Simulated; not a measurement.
# A failed many-body run on Sb2S3 (Stibnite)

A first try at the G0W0 gap of Sb2S3 (Stibnite), what the program said, and an input that works.

Calculated with an electronic-structure code; G0W0 on PBE, plane waves, PAW.

## 1. Starting point

It takes space group Pnma (No. 62, orthorhombic). The conventional cell has a = 11.311 Å, b = 3.839 Å, c = 11.223 Å, α = 90.00°, β = 90.00°, γ = 90.00°. Nearest to Sb lie 6 S at 2.52 to 3.16 Å. Nearest to Sb lie 5 S at 2.46 to 2.85 Å. Nearest to S lie 3 Sb at 2.52 to 2.68 Å. S has 5 Sb at 2.46 to 3.11 Å nearest. Nearest to S lie 3 Sb at 2.54 to 3.16 Å. Farther neighbours and most contacts between anions are not listed.

The cell and positions come from the Crystallography Open Database and are kept as given unless a step says otherwise. Spin-orbit coupling is left out unless a step names it. The default PAW set here is soft_2. Its files were made with PBE.

## 2. First try

input.yaml

```yaml
crystal:
  lattice:
    - [11.311, 0.0, 0.0]
    - [0.0, 3.8389, 0.0]
    - [0.0, 0.0, 11.223]
  atoms:
    - { symbol: Sb, position: [0.47061, 0.25, 0.32595] }
    - { symbol: Sb, position: [0.02939, 0.75, 0.82595] }
    - { symbol: Sb, position: [0.97061, 0.25, 0.17405] }
    - { symbol: Sb, position: [0.52939, 0.75, 0.67405] }
    - { symbol: Sb, position: [0.35059, 0.75, 0.03602] }
    - { symbol: Sb, position: [0.14941, 0.25, 0.53602] }
    - { symbol: Sb, position: [0.85059, 0.75, 0.46398] }
    - { symbol: Sb, position: [0.64941, 0.25, 0.96398] }
    - { symbol: S, position: [0.29214, 0.25, 0.19181] }
    - { symbol: S, position: [0.20786, 0.75, 0.69181] }
    - { symbol: S, position: [0.79214, 0.25, 0.30819] }
    - { symbol: S, position: [0.70786, 0.75, 0.80819] }
    - { symbol: S, position: [0.5498, 0.75, 0.123] }
    - { symbol: S, position: [0.9502, 0.25, 0.623] }
    - { symbol: S, position: [0.0498, 0.75, 0.377] }
    - { symbol: S, position: [0.4502, 0.25, 0.877] }
    - { symbol: S, position: [0.3751, 0.75, 0.4389] }
    - { symbol: S, position: [0.1249, 0.25, 0.9389] }
    - { symbol: S, position: [0.8751, 0.75, 0.0611] }
    - { symbol: S, position: [0.6249, 0.25, 0.5611] }
kpoints:
  mp_grid: { grid: [2, 4, 2] }
hamiltonian:
  xc: pbe
scf:
  occupations: { method: fixed }
gw:
  n_empty_bands: 4
  ecut_chi: 40
  qp_bands: [v4, c4]
  qp_kpoints: band_edges
  screening: { model: contour_deformation }
```

Run with:

```
$ dft run input.yaml --threads 3 --pin off --max-ram 92160MiB --backend cuda --events-out ev --progress --plain --runs-dir out --devices 1 --max-vram 13GiB
```

Numbers of over 12 decimals in the logs are rounded to 6 here.

Log:

```text
GPUs: using 1 of 1 available (devices: 1).
Engine: dft, x86_64-unknown-linux-gnu
Pseudopotentials: kind: paw
Pseudopotential: Sb, paw, valence charge 15, recommended cutoff 420 eV (normal), Sb.paw
Pseudopotential: S, paw, valence charge 6, recommended cutoff 420 eV (normal), S.paw
Functional definition: PBE
  parameter kappa = 0.804
  parameter beta = 0.066725
  exchange = pbe_x(kappa = kappa, mu = beta*pi^2/3)
  correlation = pbe_c(beta = beta)
device memory: the entry about to start is reckoned to put 5.5 GiB on a device that reports 34.6 GiB free (of which the cap on the GPU budget leaves the run 13.0 GiB)
GPU FFT provider: cuFFT
GPU libraries: cuBLAS 13.8.2, cuFFT 12.4.0, cuSOLVER 12.3.4
Crystal: 20 atoms, lattice volume = 487.323 Å³
Basis set: ecut = 420 eV, 9525 PW (Γ)
Bands: 116, of which v1, the nominal top of the filled ones, is band 96 counted from 1 (95 counted from 0)
Symmetry: 8 space group operations
Space group: Pnma (ITA 62), of the structure as read, at distance tolerance 7.9e-5 Å
k-points: 12 of 16
Non-local potential: Sb, projectors of the file, l = 0: 2, l = 1: 2, l = 2: 2, l = 3: 2
Non-local potential: S, projectors of the file, l = 0: 2, l = 1: 2, l = 2: 2
PAW form: soft (Blöchl's): semilocal exchange-correlation on the pseudo side does not see the compensation charge
PAW one-centre angular grid: Sb, 590 points (default); XC on 64 Gauss nodes
PAW one-centre angular grid: S, 110 points (default); XC on 64 Gauss nodes
Initial density: superposition of atomic densities (neutral atoms: chi_scale 0, normalization atom), corrected by the library's trained network
Initial wavefunctions: pseudopotential atomic-orbital guess
GPU buffer pool allocated for 172800 grid points (all kernels)
GPU transforms: local potential and band sums: pruned to the plane-wave sphere, on 75×25×75
Functional: x = pbe(κ = 0.804, μ = 0.219515), c = pbe(β = 0.066725)
SCF iter   1: F=—  HF=-62705.722571 eV  |F-HF|=—  |Δ(HF+E_count)|=         —  Δρ=1.50e-3  dr2=1.30e-2  ethr=1.77e-3  ⟨swp⟩=5.0  Hψ=4650  notcnv=0  defer=200
preconditioner: auto → Resta (q_TF=auto, 2.336 Å⁻¹)  ε∞=5.3  [insulator: Δε(μ)=1.312 eV  Ē_g=8.602 eV  n_scr=110 (ndim 8)  ℏωp=17.8 eV  f_vac=0.022  ε∞_Penn≈5.3]
SCF iter   2: F=—  HF=-62705.718506 eV  |F-HF|=—  |Δ(HF+E_count)|=   4.06e-3  Δρ=7.87e-4  dr2=2.61e-3  ethr=6.76e-6  ⟨swp⟩=2.8  Hψ=2804  notcnv=0  defer=213
SCF iter   3: F=—  HF=-62705.720293 eV  |F-HF|=—  |Δ(HF+E_count)|=   1.79e-3  Δρ=2.61e-4  dr2=2.92e-4  ethr=1.36e-6  ⟨swp⟩=3.0  Hψ=2406  notcnv=0  defer=212
SCF iter   4: F=—  HF=-62705.720536 eV  |F-HF|=—  |Δ(HF+E_count)|=   2.43e-4  Δρ=8.54e-5  dr2=4.17e-5  ethr=1.52e-7  ⟨swp⟩=2.0  Hψ=1754  notcnv=0  defer=180
SCF iter   5: F=—  HF=-62705.720579 eV  |F-HF|=—  |Δ(HF+E_count)|=   4.25e-5  Δρ=2.07e-5  dr2=3.66e-6  ethr=2.17e-8  ⟨swp⟩=2.5  Hψ=2134  notcnv=0  defer=168
SCF iter   6: F=—  HF=-62705.720584 eV  |F-HF|=—  |Δ(HF+E_count)|=   5.45e-6  Δρ=9.18e-6  dr2=7.33e-7  ethr=1.91e-9  ⟨swp⟩=2.0  Hψ=1838  notcnv=0  defer=168
SCF iter   7: F=-62705.720585 eV  HF=-62705.720585 eV  |F-HF|=2.90e-8  |Δ(HF+E_count)|=   6.85e-7  Δρ=3.11e-6  dr2=5.23e-8  ethr=5.21e-11  ⟨swp⟩=9.5  Hψ=6480  notcnv=0
SCF 1 converged in 7 iterations: F = -62705.720585 eV  dr2 = 5.23e-8
[...]
device memory: the entry about to start is reckoned to put 6.4 GiB (of the 6.7 GiB reckoned in all, the device holds 0.3 GiB already) on a device that reports 34.3 GiB free (of which the cap on the GPU budget leaves the run 12.7 GiB)
NSCF: frozen V_eff on 12 k-points
[...]
device memory: the entry about to start is reckoned to put 4.5 GiB on a device that reports 33.7 GiB free (of which the cap on the GPU budget leaves the run 13.0 GiB)
NSCF: frozen V_eff on 12 k-points
G₀W₀ screening: q 1/12
[... further progress lines ...]
SCF converged after 7 iterations
Free energy (F): -62705.720585 eV
[...]
k-point 0: bands = [... 92 lower, 7.0073, 7.0150, 7.0325, 7.2309, 8.6399, 8.7838, 8.8051, 9.0274, ... 16 higher]
  k-point 1: bands = [... 92 lower, 7.0186, 7.0186, 7.1393, 7.1393, 8.5410, 8.5410, 9.3394, 9.3394, ... 16 higher]
  k-point 2: bands = [... 92 lower, 6.6262, 6.7758, 6.8034, 6.9291, 8.8051, 9.3226, 9.5643, 9.7698, ... 16 higher]
  k-point 11: bands = [... 92 lower, 6.4278, 6.4278, 6.4278, 6.4278, 9.3136, 9.3136, 9.3136, 9.3136, ... 16 higher]
--- G₀W₀: contour deformation, 6 samples at zero and on the imaginary axis and 1 off it, 16 q-points, 4 empty bands' worth ---
  eigenvalues of the whole cell's RPA ε∞ on this k-mesh (on a slab, of 1 + 4πα/V) = 4.9894, 7.2166, 7.4279; static W/v taken at q = 0 is 0.148675
  gw.qp_kpoints: band_edges: 12 of 12 stored k-points solved, in 1 pass; an edge of the gap read off the rows below is read off those points alone
  `?` marks the rows in doubt; gw_qp.tsv's column doubts and the gw_qp event give each row's grounds
    ik  band        ε_KS         Σx   Σc(E_QP)       V_xc       Z   E_QP_lin       E_QP  E_QP is
     0    93      7.0073   -16.8443     1.9895   -15.2551  0.7547     7.4014     7.4076  root
     0    94      7.0150   -17.2164     2.1790   -15.3007  0.7390     7.2754     7.2784  root
     0    95      7.0325   -16.3594     1.9021   -14.9782  0.7562     7.5433     7.5534  root
     0    96      7.2309   -16.7316     1.7657   -15.6880  0.7680     7.9372     7.9530  root
     0    97      8.6399    -9.1339    -1.3077   -12.5720  0.8346    10.9193    10.7703  root ?
     0    98      8.7838    -9.9640    -1.4594   -13.7968  0.8247    11.3303    11.1571  root ?
     0    99      8.8051    -9.7670    -1.4712   -13.2050  0.8054    10.9101    10.7719  root ?
     0   100      9.0274    -9.8915    -1.4618   -13.7675  0.8186    11.5720    11.4416  root ?
     1    93      7.0186   -17.1700     2.0600   -15.4732  0.7489     7.3765     7.3817  root
     1    94      7.0186   -17.1700     2.0600   -15.4732  0.7489     7.3765     7.3817  root
     1    95      7.1393   -17.1462     2.0141   -15.5489  0.7552     7.5496     7.5562  root
     1    96      7.1393   -17.1462     2.0141   -15.5489  0.7552     7.5496     7.5562  root
     1    97      8.5410    -9.5556    -1.5138   -13.1294  0.8120    10.7752    10.6009  root ?
     1    98      8.5410    -9.5556    -1.5138   -13.1294  0.8120    10.7752    10.6009  root ?
     1    99      9.3394    -9.6185    -1.4758   -13.4991  0.8234    11.8880    11.7442  root ?
     1   100      9.3394    -9.6185    -1.4758   -13.4991  0.8234    11.8880    11.7442  root ?
     2    93      6.6262   -16.9387     2.2022   -14.9586  0.7338     6.8459     6.8483  root
     2    94      6.7758   -16.9911     2.0920   -15.1999  0.7506     7.0728     7.0766  root
     2    95      6.8034   -17.2778     2.1450   -15.4077  0.7479     7.0750     7.0782  root
     2    96      6.9291   -16.9507     2.0878   -15.2150  0.7515     7.2762     7.2812  root
     2    97      8.8051    -9.1806    -1.4749   -12.6476  0.8176    10.9601    10.7972  root ?
     2    98      9.3226    -9.6894    -1.5252   -13.5279  0.8236    11.8166    11.6359  root ?
     2    99      9.5643    -9.5378    -1.5362   -13.4496  0.8135    12.0779    11.9399  root ?
     2   100      9.7698   -10.3449    -1.3845   -14.3193  0.8251    12.4626    12.3596  root ?
     3    93      6.8123   -17.0940     2.1327   -15.2708  0.7466     7.1178     7.1220  root
     3    94      6.8123   -17.0940     2.1327   -15.2708  0.7466     7.1178     7.1220  root
[...]
3    97      9.2232    -9.6535    -1.4380   -13.3968  0.8290    11.7059    11.5285  root ?
     3    98      9.2232    -9.6535    -1.4380   -13.3968  0.8290    11.7059    11.5285  root ?
[...]
10    96      6.7644   -17.0327     2.1675   -15.0927  0.7414     6.9896     6.9920  root
[...]
10   100      9.4613    -9.5288    -1.5084   -13.3310  0.8226    11.9257    11.7552  root ?
    11    93      6.4278   -16.9929     2.2598   -14.8463  0.7293     6.5402     6.5409  root
    11    94      6.4278   -16.9929     2.2598   -14.8463  0.7293     6.5402     6.5409  root
    11    95      6.4278   -16.9929     2.2598   -14.8463  0.7293     6.5402     6.5409  root
    11    96      6.4278   -16.9929     2.2598   -14.8463  0.7293     6.5402     6.5409  root
    11    97      9.3136    -9.2608    -1.5358   -13.0219  0.8201    11.7098    11.5388  root ?
    11    98      9.3136    -9.2608    -1.5358   -13.0219  0.8201    11.7098    11.5388  root ?
    11    99      9.3136    -9.2608    -1.5358   -13.0219  0.8201    11.7098    11.5388  root ?
    11   100      9.3136    -9.2608    -1.5358   -13.0219  0.8201    11.7098    11.5388  root ?
[key lines of the parts left out:]
Fermi energy:    7.230893 eV
```

Wall time 36 s (1 × NVIDIA H100 80GB HBM3 (shared by 6 runs) with 3 threads of AMD EPYC 7R13 (Zen 3), shared host); peak memory 1.5 GiB.

The column dr2 measures how far the density is from self-consistency, as an energy; F and HF (Harris–Foulkes) agree once it is small.

**Diagnosis.**

The run ended normally, though the input holds a fault or crude settings.

The fault: four empty bands in G0W0. The sums over empty states are cut off almost at the gap, so screening and correlation are far from complete.

It printed a gap of 2.65 eV, which is an artefact of the settings.

## 3. A better input

G0W0 replaces the xc potential by the self-energy, built once from these orbitals. Only a window of levels is corrected, while the sums run over the empty bands that the input names.

Edit input.yaml of step 2 so:

```diff
@@ -33,4 +33,4 @@
 gw:
-  n_empty_bands: 4
-  ecut_chi: 40
+  n_empty_bands: 676
+  ecut_chi: 72
   qp_bands: [v4, c4]
```

Log:

```text
GPUs: using 1 of 1 available (devices: 1).
[...]
GPU FFT provider: cuFFT
GPU libraries: cuBLAS 13.8.2, cuFFT 12.4.0, cuSOLVER 12.3.4
Crystal: 20 atoms, lattice volume = 487.323 Å³
Basis set: ecut = 420 eV, 9525 PW (Γ)
Bands: 116, of which v1, the nominal top of the filled ones, is band 96 counted from 1 (95 counted from 0)
[... 1 set-up line as in the run before ...]
[...]
k-points: 12 of 16
[...]
GPU buffer pool allocated for 172800 grid points (all kernels)
[...]
SCF iter   1: F=—  HF=-62705.722571 eV  |F-HF|=—  |Δ(HF+E_count)|=         —  Δρ=1.50e-3  dr2=1.30e-2  ethr=1.77e-3  ⟨swp⟩=5.0  Hψ=4650  notcnv=0  defer=200
[...]
SCF iter   7: F=-62705.720585 eV  HF=-62705.720585 eV  |F-HF|=2.90e-8  |Δ(HF+E_count)|=   6.85e-7  Δρ=3.11e-6  dr2=5.23e-8  ethr=5.21e-11  ⟨swp⟩=9.5  Hψ=6480  notcnv=0
SCF 1 converged in 7 iterations: F = -62705.720585 eV  dr2 = 5.23e-8
[...]
0    93      7.0073   -16.8443     1.4866   -15.2551  0.7443     6.9045     6.9047  root
     0    94      7.0150   -17.2164     1.7975   -15.3007  0.7389     6.8967     6.8969  root
     0    95      7.0325   -16.3594     1.2956   -14.9782  0.7460     6.9468     6.9470  root
     0    96      7.2309   -16.7316     1.0399   -15.6880  0.7501     7.2272     7.2272  root
     0    97      8.6399    -9.1339    -3.2121   -12.5720  0.7756     8.8666     8.8659  root
     0    98      8.7838    -9.9640    -3.4629   -13.7968  0.7703     9.1558     9.1536  root
     0    99      8.8051    -9.7670    -3.1582   -13.2050  0.7673     9.0861     9.0849  root
     0   100      9.0274    -9.8915    -3.5008   -13.7675  0.7666     9.4052     9.4026  root
[...]
11    97      9.3136    -9.2608    -3.4536   -13.0219  0.7676     9.6225     9.6210  root
    11    98      9.3136    -9.2608    -3.4536   -13.0219  0.7676     9.6225     9.6210  root
    11    99      9.3136    -9.2608    -3.4536   -13.0219  0.7676     9.6225     9.6210  root
    11   100      9.3136    -9.2608    -3.4536   -13.0219  0.7676     9.6225     9.6210  root
[key lines of the parts left out:]
SCF converged after 7 iterations
Free energy (F): -62705.720585 eV
Fermi energy:    7.230893 eV
```

Wall time 1.7 min (1 × NVIDIA H100 80GB HBM3 (shared by 6 runs) with 3 threads); peak memory 3.6 GiB.

Numbers from this step:

```
bands summed                                 : 772
RPA ε∞ on this mesh (eigenvalues)            : 8.727, 13.10, 13.40
plane waves in the screening matrix          : 693
q-points in the mesh                         : 16
G0W0 gap on the mesh                         : 1.608 eV
k of the valence top                         : 0, 0, 0
k of the conduction bottom                   : 0, 0, -0.5
starting gap on the mesh                     : 1.310 eV
Z at the valence top                         : 0.7501
Z at the conduction bottom                   : 0.7714
least direct G0W0 gap on the computed points : 1.639 eV
```

The gap on the mesh goes from 1.31 eV to 1.61 eV, a correction of +0.30 eV. Between the two edge states, bare exchange in place of the xc potential would open the gap by 4.62 eV, and correlation takes back 4.32 eV.

## 4. Results

| Quantity | Value |
| --- | --- |
| first try | converged after 36 s |
| better run | G0W0 gap on the mesh 1.61 eV (2×4×2 mesh, 676 empty bands, screening to 72 eV) |

The second run differs in: empty bands and screening cutoff (eV). Bands and cutoff are finite, so the gap is not at the basis limit. The miss can reach some tenths of an eV and take either sign; the mesh is an error of its own. The 2×4×2 mesh is coarse for this cell (its supercell is 15 Å along the shortest edge). The RPA ε∞ on it, from the PBE start, is 8.73, 13.10 and 13.40; such meshes misread the long-range screening, most where the gap is narrow. The many-body steps are scalar-relativistic: spin-orbit coupling is not in them.

[Paths, hosts, dates, memory and timing lines, banners, echoed tables and standing remarks are left out of the program output.]

[Logs are printed without paths, hosts, clocks, repeated set-up lines and the standing remarks that a program may print on its own settings, such as how far it seeks lower states.]

[Runs of the session that timed out or met a known fault of the program may be left out.]

[Cells called generated may have been cut or substituted from an entry of the Crystallography Open Database or the Materials Project.]

[Hosts, paths, dates, database ids (printed as entryN), source tags and the programs' standing remarks are cut or masked in the printed files.]
